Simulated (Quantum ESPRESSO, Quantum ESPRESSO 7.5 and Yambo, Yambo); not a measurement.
## Quasiparticle gap of MgSe (Fm-3m) in Yambo

How does a plane-wave GW calculation on MgSe (Fm-3m) run from the first input to the gap?

Method: PBE and many-body steps on it, plane waves, in Quantum ESPRESSO 7.5 and Yambo 5.3.0.

The database entry behind the starting cell differs from later determinations by our own check (0.1 to 0.3 % short, probably kX units), so it need not match the best structure at ambient conditions.

**1. Starting point**

It takes space group Fm-3m (No. 225, cubic). Conventional cell: a = 5.451 Å, b = 5.451 Å, c = 5.451 Å, α = 90.00°, β = 90.00°, γ = 90.00°. Nearest to Mg lie 6 Se at 2.73 Å. Se has 6 Mg at 2.73 Å nearest. Farther neighbours and most contacts between anions are not listed.

Structure file:

```cif
data_structure
_symmetry_space_group_name_H-M 'Fm-3m'
_symmetry_Int_Tables_number 225
_cell_length_a 5.4510
_cell_length_b 5.4510
_cell_length_c 5.4510
_cell_angle_alpha 90.000
_cell_angle_beta 90.000
_cell_angle_gamma 90.000
_cell_volume 161.97
loop_
_atom_site_label
_atom_site_type_symbol
_atom_site_symmetry_multiplicity
_atom_site_Wyckoff_symbol
_atom_site_fract_x
_atom_site_fract_y
_atom_site_fract_z
_atom_site_occupancy
Mg1 Mg 4 a 0.00000 0.00000 0.00000 1
Se1 Se 4 b 0.50000 0.00000 0.00000 1
```

The cell and positions come from the Crystallography Open Database and are kept as given unless a step says otherwise.

**2. Ground state**

This step: Quantum ESPRESSO 7.5; DFT, PBE, plane waves, norm-conserving pseudopotentials.

The ground-state density comes first.

pw.in reads:

```
&control
  calculation = 'scf'
  prefix = 'x'
  outdir = 'o'
  pseudo_dir = 'pseudo'
/
&system
  ibrav = 0
  nat = 2
  ntyp = 2
  ecutwfc = 78.0
  nbnd = 18
  force_symmorphic = .true.
/
&electrons
  conv_thr = 1e-10
  electron_maxstep = 80
  mixing_beta = 0.5
/
ATOMIC_SPECIES
  Mg 24.305 Mg.upf
  Se 78.971 Se.upf
CELL_PARAMETERS angstrom
  -0.0000000000 2.7255000000 2.7255000000
  2.7255000000 -0.0000000000 2.7255000000
  2.7255000000 2.7255000000 -0.0000000000
ATOMIC_POSITIONS crystal
  Mg 0.0000000000 0.0000000000 0.0000000000
  Se 0.5000000000 0.5000000000 0.5000000000
K_POINTS automatic
  6 6 6 0 0 0
```

Run with:

```sh
$ OMP_NUM_THREADS=1 mpirun -n 4 pw.x -nk 4 -in pw.in > pw.out
```

Log:

```text
Program PWSCF v.7.5 starts

     This program is part of the open-source Quantum ESPRESSO suite
     for quantum simulation of materials; please cite
         "P. Giannozzi et al., J. Phys.:Condens. Matter 21 395502 (2009);
         "P. Giannozzi et al., J. Phys.:Condens. Matter 29 465901 (2017);
         "P. Giannozzi et al., J. Chem. Phys. 152 154105 (2020);
     in publications or presentations arising from this work. More details at
     Message from routine setup:
     using ibrav=0 with symmetry is DISCOURAGED, use correct ibrav instead

     G-vector sticks info

     bravais-lattice index     =            0
     lattice parameter (alat)  =       7.2838  a.u.
     unit-cell volume          =     273.2531 (a.u.)^3
     number of atoms/cell      =            2
     number of atomic types    =            2
     number of electrons       =        26.00
     number of Kohn-Sham states=           18
     kinetic-energy cutoff     =      78.0000  Ry
     charge density cutoff     =     312.0000  Ry
     scf convergence threshold =      1.0E-10
     mixing beta               =       0.5000
     number of iterations used =            8  plain     mixing
     Exchange-correlation= PBE
                           (   1   4   3   4   0   0   0)

     celldm(1)=   7.283834  celldm(2)=   0.000000  celldm(3)=   0.000000
     celldm(4)=   0.000000  celldm(5)=   0.000000  celldm(6)=   0.000000

     crystal axes: (cart. coord. in units of alat)
               a(1) = (  -0.000000   0.707107   0.707107 )
               a(2) = (   0.707107  -0.000000   0.707107 )
               a(3) = (   0.707107   0.707107  -0.000000 )

     reciprocal axes: (cart. coord. in units 2 pi/alat)
               b(1) = ( -0.707107  0.707107  0.707107 )
               b(2) = (  0.707107 -0.707107  0.707107 )
               b(3) = (  0.707107  0.707107 -0.707107 )
     Pseudo is Norm-conserving, Zval = 10.0
     Generated using ONCVPSP code by D. R. Hamann
     Using radial grid of 1510 points,  4 beta functions with:
     Pseudo is Norm-conserving + core correction, Zval = 16.0
     Generated using ONCVPSP code by D. R. Hamann
     Using radial grid of 1214 points,  6 beta functions with:
     Mg               10.00    24.30500     Mg( 1.00)
     Se               16.00    78.97100     Se( 1.00)

     48 Sym. Ops., with inversion, found

   Cartesian axes

     site n.     atom                  positions (alat units)
         1        Mg     tau(   1) = (   0.0000000   0.0000000   0.0000000  )
         2        Se     tau(   2) = (   0.7071068   0.7071068   0.7071068  )

     number of k points=    16
                       cart. coord. in units 2pi/alat
        k(    1) = (   0.0000000   0.0000000   0.0000000), wk =   0.0092593
        k(    2) = (   0.1178511   0.1178511  -0.1178511), wk =   0.0740741
        k(    3) = (   0.2357023   0.2357023  -0.2357023), wk =   0.0740741
        k(    4) = (  -0.3535534  -0.3535534   0.3535534), wk =   0.0370370
        k(    5) = (   0.2357023   0.0000000  -0.0000000), wk =   0.0555556
        k(    6) = (   0.3535534   0.1178511  -0.1178511), wk =   0.2222222
        k(    7) = (  -0.2357023  -0.4714045   0.4714045), wk =   0.2222222
        k(    8) = (  -0.1178511  -0.3535534   0.3535534), wk =   0.2222222
        k(    9) = (   0.0000000  -0.2357023   0.2357023), wk =   0.1111111
        k(   10) = (   0.4714045   0.0000000  -0.0000000), wk =   0.0555556
     [... 4 further rows ...]
        k(   15) = (  -0.1178511  -0.3535534   0.5892557), wk =   0.2222222
        k(   16) = (  -0.7071068   0.2357023   0.0000000), wk =   0.1111111

     Dense  grid:    25509 G-vectors     FFT dimensions: (  45,  45,  45)

     Initial potential from superposition of free atoms

     starting charge      25.9991, renormalised to      26.0000
     Starting wfcs are   14 randomized atomic wfcs +    4 random wfcs

     per-process dynamical memory:    25.3 Mb

     Self-consistent Calculation

     iteration #  1     ecut=    78.00 Ry     beta= 0.50

     Threshold (ethr) on eigenvalues was too large:
     Diagonalizing with lowered threshold

     total energy              =    -361.43538491 Ry
     estimated scf accuracy    <       0.06600013 Ry

     iteration #  2     ecut=    78.00 Ry     beta= 0.50

     total energy              =    -361.44489552 Ry
     estimated scf accuracy    <       0.00332285 Ry

     iteration #  3     ecut=    78.00 Ry     beta= 0.50

     total energy              =    -361.44507107 Ry
     estimated scf accuracy    <       0.00058225 Ry

     iteration #  4     ecut=    78.00 Ry     beta= 0.50

     total energy              =    -361.44512340 Ry
     estimated scf accuracy    <       0.00001492 Ry

     iteration #  5     ecut=    78.00 Ry     beta= 0.50

     total energy              =    -361.44512649 Ry
     estimated scf accuracy    <       0.00000097 Ry

     iteration #  6     ecut=    78.00 Ry     beta= 0.50

     total energy              =    -361.44512669 Ry
     estimated scf accuracy    <       0.00000006 Ry

     iteration #  7     ecut=    78.00 Ry     beta= 0.50

     total energy              =    -361.44512670 Ry
     estimated scf accuracy    <          1.3E-09 Ry

     iteration #  8     ecut=    78.00 Ry     beta= 0.50

     total energy              =    -361.44512670 Ry
     estimated scf accuracy    <          3.7E-10 Ry

     iteration #  9     ecut=    78.00 Ry     beta= 0.50

     End of self-consistent calculation

          k = 0.0000 0.0000 0.0000 (  3143 PWs)   bands (ev):

   -67.3288 -38.2051 -38.2051 -38.1972 -38.1972 -38.1972 -34.0804 -34.0804
   -34.0804  -4.8695   8.0759   8.0759   8.0759  10.6721  15.5275  15.5275
    15.5275  18.1229

          k = 0.1179 0.1179-0.1179 (  3182 PWs)   bands (ev):

   -67.3288 -38.2052 -38.2052 -38.1973 -38.1972 -38.1972 -34.0814 -34.0805
   -34.0805  -4.6373   6.2489   7.9091   7.9091  11.9730  15.2328  15.6996
    15.6996  17.0202

          k = 0.2357 0.2357-0.2357 (  3173 PWs)   bands (ev):

   -67.3287 -38.2053 -38.2053 -38.1971 -38.1971 -38.1971 -34.0831 -34.0806
   -34.0806  -4.0866   4.0618   7.6233   7.6233  12.0956  14.6444  14.6444
    16.6734  18.0552

          k =-0.3536-0.3536 0.3536 (  3178 PWs)   bands (ev):

     [... further k-points ...]

     highest occupied, lowest unoccupied level (ev):     8.0759    9.8883

!    total energy              =    -361.44512670 Ry
     estimated scf accuracy    <          3.0E-11 Ry

     The total energy is the sum of the following terms:
     one-electron contribution =    -213.24024573 Ry
     hartree contribution      =     108.51227118 Ry
     xc contribution           =     -64.41104509 Ry
     ewald contribution        =    -192.30610706 Ry

     convergence has been achieved in   9 iterations

     XML data file, charge density, pseudopotentials, collected wavefunctions

=------------------------------------------------------------------------------=
   JOB DONE.
=------------------------------------------------------------------------------=
```

Elapsed: 4.8 s, on 4 MPI ranks of Arm Neoverse V2, shared host; peak memory 0.25 GiB.

This step gave:

* total energy: -4917.7115 eV
* gap: 1.812 eV
* k of the valence top: 0, 0, 0
* k of the conduction bottom: 0, -0.5, -0.5
* least direct gap: 2.596 eV

The gap is indirect, with the least direct gap 0.78 eV higher.

**3. Bands along the symmetry lines**

The cheap functional maps the bands first; the places of the edges decide which points the dearer methods must see.

pw.in reads:

```
&control
  calculation = 'bands'
  prefix = 'x'
  outdir = 'o'
  pseudo_dir = 'pseudo'
/
&system
  ibrav = 0
  nat = 2
  ntyp = 2
  ecutwfc = 78.0
  nbnd = 19
  force_symmorphic = .true.
/
&electrons
  conv_thr = 1e-9
  electron_maxstep = 80
  diago_full_acc = .true.
  diago_thr_init = 5e-6
/
ATOMIC_SPECIES
  Mg 24.305 Mg.upf
  Se 78.971 Se.upf
CELL_PARAMETERS angstrom
  -0.0000000000 2.7255000000 2.7255000000
  2.7255000000 -0.0000000000 2.7255000000
  2.7255000000 2.7255000000 -0.0000000000
ATOMIC_POSITIONS crystal
  Mg 0.0000000000 0.0000000000 0.0000000000
  Se 0.5000000000 0.5000000000 0.5000000000
K_POINTS crystal
  50
  0.00000000 0.00000000 0.00000000 1
  0.06250000 0.00000000 0.06250000 1
  0.12500000 0.00000000 0.12500000 1
  0.18750000 0.00000000 0.18750000 1
  0.25000000 0.00000000 0.25000000 1
  0.31250000 0.00000000 0.31250000 1
  0.37500000 0.00000000 0.37500000 1
  0.43750000 0.00000000 0.43750000 1
  0.50000000 0.00000000 0.50000000 1
  0.51562500 0.03125000 0.51562500 1
  0.53125000 0.06250000 0.53125000 1
  0.54687500 0.09375000 0.54687500 1
  0.56250000 0.12500000 0.56250000 1
  0.57812500 0.15625000 0.57812500 1
  0.59375000 0.18750000 0.59375000 1
  0.60937500 0.21875000 0.60937500 1
  0.62500000 0.25000000 0.62500000 1
  0.37500000 0.37500000 0.75000000 1
  0.32812500 0.32812500 0.65625000 1
  0.28125000 0.28125000 0.56250000 1
  0.23437500 0.23437500 0.46875000 1
  0.18750000 0.18750000 0.37500000 1
  0.14062500 0.14062500 0.28125000 1
  0.09375000 0.09375000 0.18750000 1
  0.04687500 0.04687500 0.09375000 1
  0.00000000 0.00000000 0.00000000 1
  0.06250000 0.06250000 0.06250000 1
  0.12500000 0.12500000 0.12500000 1
  0.18750000 0.18750000 0.18750000 1
  0.25000000 0.25000000 0.25000000 1
  0.31250000 0.31250000 0.31250000 1
  0.37500000 0.37500000 0.37500000 1
  0.43750000 0.43750000 0.43750000 1
  0.50000000 0.50000000 0.50000000 1
  0.50000000 0.46875000 0.53125000 1
  0.50000000 0.43750000 0.56250000 1
  0.50000000 0.40625000 0.59375000 1
  0.50000000 0.37500000 0.62500000 1
  0.50000000 0.34375000 0.65625000 1
  0.50000000 0.31250000 0.68750000 1
  0.50000000 0.28125000 0.71875000 1
  0.50000000 0.25000000 0.75000000 1
  0.50000000 0.21875000 0.71875000 1
  0.50000000 0.18750000 0.68750000 1
  0.50000000 0.15625000 0.65625000 1
  0.50000000 0.12500000 0.62500000 1
  0.50000000 0.09375000 0.59375000 1
  0.50000000 0.06250000 0.56250000 1
  0.50000000 0.03125000 0.53125000 1
  0.50000000 0.00000000 0.50000000 1
```

Log:

```text
[banner, memory and clock lines left out]
Program PWSCF v.7.5 starts

     Atomic positions and unit cell read from directory:
     o/x.save/

     Message from routine setup:
     using ibrav=0 with symmetry is DISCOURAGED, use correct ibrav instead

     G-vector sticks info

     bravais-lattice index     =            0
     lattice parameter (alat)  =       7.2838  a.u.
     unit-cell volume          =     273.2531 (a.u.)^3
     number of atoms/cell      =            2
     number of atomic types    =            2
     number of electrons       =        26.00
     number of Kohn-Sham states=           19
     kinetic-energy cutoff     =      78.0000  Ry
     charge density cutoff     =     312.0000  Ry
     Exchange-correlation= PBE
                           (   1   4   3   4   0   0   0)

     celldm(1)=   7.283834  celldm(2)=   0.000000  celldm(3)=   0.000000
     celldm(4)=   0.000000  celldm(5)=   0.000000  celldm(6)=   0.000000

     crystal axes: (cart. coord. in units of alat)
               a(1) = (  -0.000000   0.707107   0.707107 )
               a(2) = (   0.707107  -0.000000   0.707107 )
               a(3) = (   0.707107   0.707107  -0.000000 )

     reciprocal axes: (cart. coord. in units 2 pi/alat)
               b(1) = ( -0.707107  0.707107  0.707107 )
               b(2) = (  0.707107 -0.707107  0.707107 )
               b(3) = (  0.707107  0.707107 -0.707107 )
     Pseudo is Norm-conserving, Zval = 10.0
     Generated using ONCVPSP code by D. R. Hamann
     Using radial grid of 1510 points,  4 beta functions with:
     Pseudo is Norm-conserving + core correction, Zval = 16.0
     Generated using ONCVPSP code by D. R. Hamann
     Using radial grid of 1214 points,  6 beta functions with:
     Mg               10.00    24.30500     Mg( 1.00)
     Se               16.00    78.97100     Se( 1.00)

     48 Sym. Ops., with inversion, found

   Cartesian axes

     site n.     atom                  positions (alat units)
         1        Mg     tau(   1) = (   0.0000000   0.0000000   0.0000000  )
         2        Se     tau(   2) = (   0.7071068   0.7071068   0.7071068  )

     number of k points=    50
                       cart. coord. in units 2pi/alat
        k(    1) = (   0.0000000   0.0000000   0.0000000), wk =   0.0400000
        k(    2) = (   0.0000000   0.0883883   0.0000000), wk =   0.0400000
        k(    3) = (   0.0000000   0.1767767   0.0000000), wk =   0.0400000
[...]
[... 38 further rows ...]
        k(   49) = (   0.0441942   0.7071068   0.0000000), wk =   0.0400000
        k(   50) = (   0.0000000   0.7071068   0.0000000), wk =   0.0400000

     Dense  grid:    25509 G-vectors     FFT dimensions: (  45,  45,  45)

     The potential is recalculated from file :
     o/x.save/charge-density

     Starting wfcs are   14 randomized atomic wfcs +    5 random wfcs

     Band Structure Calculation

     End of band structure calculation

          k = 0.0000 0.0000 0.0000 (  3143 PWs)   bands (ev):

   -67.3288 -38.2050 -38.2050 -38.1971 -38.1971 -38.1971 -34.0804 -34.0804
   -34.0804  -4.8695   8.0759   8.0759   8.0759  10.6721  15.5275  15.5275
    15.5275  18.1229  18.1229

          k = 0.0000 0.0884 0.0000 (  3175 PWs)   bands (ev):

   -67.3288 -38.2051 -38.2050 -38.1972 -38.1972 -38.1972 -34.0806 -34.0805
[...]
15.7092  17.0554  18.1889

          k = 0.0000 0.1768 0.0000 (  3195 PWs)   bands (ev):

[...]
16.2062  16.2062  18.3851

          k =-0.0000 0.2652 0.0000 (  3187 PWs)   bands (ev):

[...]
k = 0.0000 0.4419-0.0000 (  3174 PWs)   bands (ev):

[...]
k =-0.0000 0.5303 0.0000 (  3194 PWs)   bands (ev):

[...]
k = 0.0000 0.6187-0.0000 (  3202 PWs)   bands (ev):

[...]
k = 0.4640 0.4640-0.0000 (  3198 PWs)   bands (ev):

[...]
k = 0.3315 0.3315-0.0000 (  3164 PWs)   bands (ev):

[...]
k = 0.3094 0.7071-0.0000 (  3178 PWs)   bands (ev):

[...]
k = 0.2210 0.7071-0.0000 (  3180 PWs)   bands (ev):

[...]
k = 0.1768 0.7071-0.0000 (  3184 PWs)   bands (ev):

[...]
k = 0.0442 0.7071 0.0000 (  3206 PWs)   bands (ev):

[...]
19.7273  20.2913  21.3052

          k = 0.0000 0.7071 0.0000 (  3218 PWs)   bands (ev):

   -67.3286 -38.2054 -38.2048 -38.1975 -38.1967 -38.1967 -34.0838 -34.0819
   -34.0819  -3.4288   3.8199   6.2940   6.2940   9.8883  12.0588  19.8189
    20.2765  20.2765  20.8269

     XML data file, pseudopotentials, collected wavefunctions
```

Elapsed: 3.9 s, on 4 MPI ranks; peak memory 0.22 GiB.

This step gave:

```yaml
gap: 1.812 eV
k_of_the_valence_top: 0, 0, 0
k_of_the_conduction_bottom: 0.5, 0, 0.5
least_direct_gap: 2.596 eV
```

The gap is 1.812 eV, as in the run before at this level.

Electronic bands along the path, in eV, zero at the top of the highest filled band:

```tsv
point	band 10	band 11	band 12	band 13	band 14	band 15	band 16	band 17
Γ	-12.95	0.00	0.00	0.00	2.60	7.45	7.45	7.45
halfway	-12.30	-2.74	-1.04	-1.04	4.07	5.14	7.44	9.63
X	-11.50	-4.26	-1.78	-1.78	1.81	3.98	11.74	12.20
halfway	-11.50	-4.13	-2.38	-1.69	2.31	4.61	10.54	11.11
U	-11.51	-3.77	-3.33	-1.43	3.05	6.30	8.97	9.86
jump to K	-11.51	-3.77	-3.33	-1.43	3.05	6.30	8.97	9.86
halfway	-12.25	-3.25	-1.56	-0.28	5.35	6.43	6.92	7.02
Γ	-12.95	0.00	0.00	0.00	2.60	7.45	7.45	7.45
halfway	-12.46	-3.01	-0.32	-0.32	4.13	7.10	7.10	7.78
L	-11.82	-4.95	-0.58	-0.58	3.83	6.11	6.11	8.66
halfway	-11.65	-4.43	-2.22	-1.21	4.76	5.43	7.78	9.09
W	-11.47	-3.31	-3.31	-2.55	4.55	7.00	7.59	7.59
halfway	-11.49	-4.01	-2.35	-2.22	2.93	5.09	9.23	10.39
X	-11.50	-4.26	-1.78	-1.78	1.81	3.98	11.74	12.20
```

The electronic bands as a text plot (rows in eV, shown from -8.0 to 7.8 only):

```
    7.5 |++++ ++           +++++ ++++++++++++         +  ++++
    6.8 | +  +                +++++++    ++ +++     ++   +++
    6.2 |  ++             +     +              +++++   ++   +
    5.5 |    +           +      +                   + +
    4.8 |    +++++     ++     ++ ++                  ++++++  ++
    4.2 |  ++ ++  +++++     ++     ++      ++++++ +++      ++  ++
    3.5 |                  +             ++      +
    2.9 |++     ++       ++          ++++                    +
    2.2 |         +++ +++                                     +++
    1.6 |            +
    0.9 |
    0.2 |*                         ******
   -0.4 | ****                ********  *************
   -1.1 |  ** ****         ***   **      **         ***
   -1.7 |    *    *********     *  **                * **     ***
   -2.4 |              **     ** **        *          ** ******
   -3.1 |     ****       *****  *           *           *****
   -3.7 |         *      *******             **         ** ***
   -4.4 |          ******                      *     ***      ***
   -5.0 |                                       *****
   -5.7 |
   -6.4 |
   -7.0 |
   -7.7 |
         Γ           X  U|K            Γ         L        W     X
```

[end of part 1 of 3]

[Paths, hosts, dates, memory and timing lines, banners, echoed tables and standing remarks are left out of the program output.]

[Logs are printed without paths, hosts, clocks, repeated set-up lines and the standing remarks that a program may print on its own settings, such as how far it seeks lower states.]

[Runs of the session that timed out or met a known fault of the program may be left out.]

[Hosts, paths, dates, database ids (printed as entryN), source tags and the programs' standing remarks are cut or masked in the printed files.]
